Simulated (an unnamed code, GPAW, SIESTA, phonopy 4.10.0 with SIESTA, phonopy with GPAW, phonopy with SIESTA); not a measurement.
# NaCl (Pm-3m): zone-centre modes from displaced atoms, part 2 of 2

Aim: the zone-centre modes of NaCl (Pm-3m) from the forces on displaced atoms, in more than one program.

unnamed code; DFT LDA, scalar-relativistic, plane waves, PAW (first level; the others are named where they enter).

So far, highest optical zone-centre mode (no LO-TO term) (cm⁻¹): step 6 (linear response in the unnamed code, LDA) 113; step 8 (from forces to phonons, GPAW LDA) 115; step 12 (from forces to phonons, SIESTA LDA DZP (own cell)) 128.

## 14. Forces on displaced atoms, SIESTA LDA SZP

Strictly confined atomic orbitals (SZP) keep the basis small; forces then carry an error of the basis and a ripple from the real-space grid.

This step: DFT LDA, numerical atomic orbitals (SZP), PseudoDojo norm-conserving pseudopotentials converted to PSML (SIESTA 5.4.2).

forces.py

```python
import os
import numpy as np
from ase.io import read, write
from ase.units import Rydberg
from ase.calculators.siesta import Siesta
from ase.calculators.siesta.parameters import Species
from glob import glob

def calculator(label):
    return Siesta(label='siesta', directory=label, command='mpirun -n 2 siesta < PREFIX.fdf > PREFIX.out', xc='PW92', basis_set='SZP',
                  energy_shift=0.02 * Rydberg, mesh_cutoff=800 * Rydberg, spin='non-polarized', pseudo_path=os.path.abspath('pseudo'), symlink_pseudos=True,
                  species=[Species(symbol=e, basis_set='SZP', pseudopotential=e + '.psml') for e in ['Na', 'Cl']],
                  fdf_arguments={'kgrid.MonkhorstPack': ['8 0 0 0.0', '0 8 0 0.0', '0 0 8 0.0'], 'SCF.DM.Tolerance': 1e-6, 'MaxSCFIterations': 200, 'SCF.MustConverge': True,
                                 'ElectronicTemperature': '0.01 eV', 'SCF.Mixer.Weight': 0.2, 'SCF.Mixer.History': 8, 'Diag.ParallelOverK': True,
                                 'Grid.CellSampling': ['0.5 0.5 0.0', '0.5 0.0 0.5', '0.0 0.5 0.5']})

forces = []
for name in sorted(glob('POSCAR-*')):
    atoms = read(name, format='vasp')
    atoms.calc = calculator(name.replace('POSCAR', 'disp'))
    forces.append(atoms.get_forces())
    print(name, 'energy', round(atoms.get_potential_energy(), 6), 'eV  largest force', round(float(abs(forces[-1]).max()), 5), 'eV/A', flush=True)
np.save('forces.npy', np.array(forces))
```

POSCAR

```
Na Cl
 1.0000000000000000
     3.3686314484204543    0.0000000000000000   -0.0000000000000000
     0.0000000000000000    3.3686314484204543    0.0000000000000000
     0.0000000000000000    0.0000000000000000    3.3686314484204543
 Na  Cl 
   1   1
Direct
 -0.0000000000000000 -0.0000000000000000  0.0000000000000000
  0.4999999999999999  0.4999999999999999  0.4999999999999999
```

displace.py

```python
import phonopy
from phonopy.interface.calculator import read_crystal_structure, write_supercells_with_displacements

cell, info = read_crystal_structure('POSCAR', interface_mode='vasp')
ph = phonopy.Phonopy(cell, supercell_matrix=[1, 1, 1], primitive_matrix='P')
ph.generate_displacements(distance=0.02)
write_supercells_with_displacements('vasp', ph.supercell, ph.supercells_with_displacements)
ph.save('phonopy_disp.yaml')
print(len(ph.supercells_with_displacements), 'displaced supercells of', len(ph.supercell), 'atoms')
```

On the command line:

```
> python displace.py
> python forces.py
```

Numbers from this step:

| Item | Value |
| --- | --- |
| net force left over, by displaced cell | 2.00e-5, 4.20e-4 eV/Å |

The largest force component is 0.0086 eV/Å.

## 15. Force constants by phonopy, SIESTA LDA SZP

phonons.py

```python
import numpy as np
import phonopy

ph = phonopy.load('phonopy_disp.yaml', produce_fc=False, is_nac=False)
f = np.load('forces.npy')
ph.forces = f - f.mean(axis=1, keepdims=True)
ph.produce_force_constants()
ph.symmetrize_force_constants()
ph.run_qpoints([[0, 0, 0]])
print('THz', np.round(ph.qpoints.frequencies[0], 3))
ph.set_irreps([0, 0, 0], degeneracy_tolerance=0.05)
ph.show_irreps()
```

On the command line:

```
> python phonons.py
```

Worked out from the results:

```
highest optical zone-centre mode (no LO-TO term) : 90.08 cm⁻¹
lowest optical zone-centre mode                  : 90.08 cm⁻¹
```

No LO-TO term; unit eigenvectors of the mass-weighted matrix. Modes at Γ, with each element's share of the kinetic energy:

```tsv
mode	frequency (cm⁻¹)	symmetry	Na %	Cl %
1	0.0	T1u	39	61
2	0.0	T1u	39	61
3	0.0	T1u	39	61
4	90.1	T1u	61	39
5	90.1	T1u	61	39
6	90.1	T1u	61	39
```

The highest optical mode goes from 113 cm⁻¹ in the first level to 90 cm⁻¹ in the same cell.

## 16. The two compared: unnamed-code LDA and SIESTA LDA SZP

Worked out from the results:

* root-mean-square difference: 23.1 cm⁻¹
* largest difference: 23.1 cm⁻¹

Optical modes, paired by symmetry label. Frequencies side by side, by row:

```tsv
q (reciprocal lattice)	mode	unnamed-code LDA (cm⁻¹)	SIESTA LDA SZP (cm⁻¹)
0 0 0	4	113.2	90.1
0 0 0	5	113.2	90.1
0 0 0	6	113.2	90.1
```

The largest difference on the solved modes is 23.1 cm⁻¹, 20 % of the first level's highest frequency, on a mode that goes from 113 to 90 cm⁻¹. With one functional a miss of this size is no scatter between programs: it points to the atomic-orbital basis or the pseudopotentials of the second run.

## 17. The ladder

Results are set side by side.

Optical modes at the zone centre, no LO-TO term. Levels:

```tsv
level	volume (Å³/atom)	highest (cm⁻¹)	median (cm⁻¹)	lowest optical (cm⁻¹)	imaginary modes	CPU time (s)
unnamed-code LDA	19.11	113.2	113.2	113.2	0	31.7
GPAW LDA 500	19.11	115.3	115.3	115.3	0	-
SIESTA LDA DZP (own cell)	17.64	128	128	128	0	-
SIESTA LDA SZP	19.11	90.1	90.1	90.1	0	-
```

The highest mode spans 90.1 to 128.0 cm⁻¹ over the rows.

## 18. Outcome

```
space group after relaxation                                   : Pm-3m
volume per atom                                                : 19.1 Å³
gap on the k-mesh                                              : 4.01 eV
highest and lowest optical mode, unnamed-code LDA                    : 113 and 113 cm⁻¹
highest and lowest optical mode, GPAW LDA 500                  : 115 and 115 cm⁻¹
highest and lowest optical mode, SIESTA LDA DZP (own cell)     : 128 and 128 cm⁻¹
highest and lowest optical mode, SIESTA LDA SZP                : 90 and 90 cm⁻¹
highest optical zone-centre mode (no LO-TO term) (first level) : 113.2 cm⁻¹
```

With unnamed-code LDA the optical modes of NaCl at the zone centre lie at 113 cm⁻¹, so it is stable at Γ. Without the LO-TO term the highest polar mode is the transverse one. In the first level's cell, GPAW LDA 500 misses unnamed-code LDA by 1.9 %, and SIESTA LDA SZP, the farthest, misses it by 20 % of its highest frequency (root mean square). Each in its own relaxed cell, SIESTA LDA DZP misses unnamed-code LDA by 13 % of its highest frequency (root mean square). Of the further levels GPAW LDA 500 and SIESTA LDA DZP (own cell) stand closest, 11 % apart by the same measure. Where modes are paired by rank, a crossing of modes can hide larger changes than these shares show. No row of the table has an imaginary mode at the zone centre; other wavevectors were not solved. No LO-TO term was added to the displaced-cell results, so polar modes near Γ lack their splitting. These are harmonic frequencies at zero temperature: anharmonic shifts and linewidths and thermal expansion are left out. The structure comes from a database and need not be the phase that is stable at ambient conditions.

[Host names and launcher messages were left out of these logs when they were recorded.]

[Logs are printed without paths, hosts, clocks, repeated set-up lines and the standing remarks that a program may print on its own settings, such as how far it seeks lower states.]

[Hosts, paths, dates, database ids (printed as entryN), source tags and the programs' standing remarks are cut or masked in the printed files.]
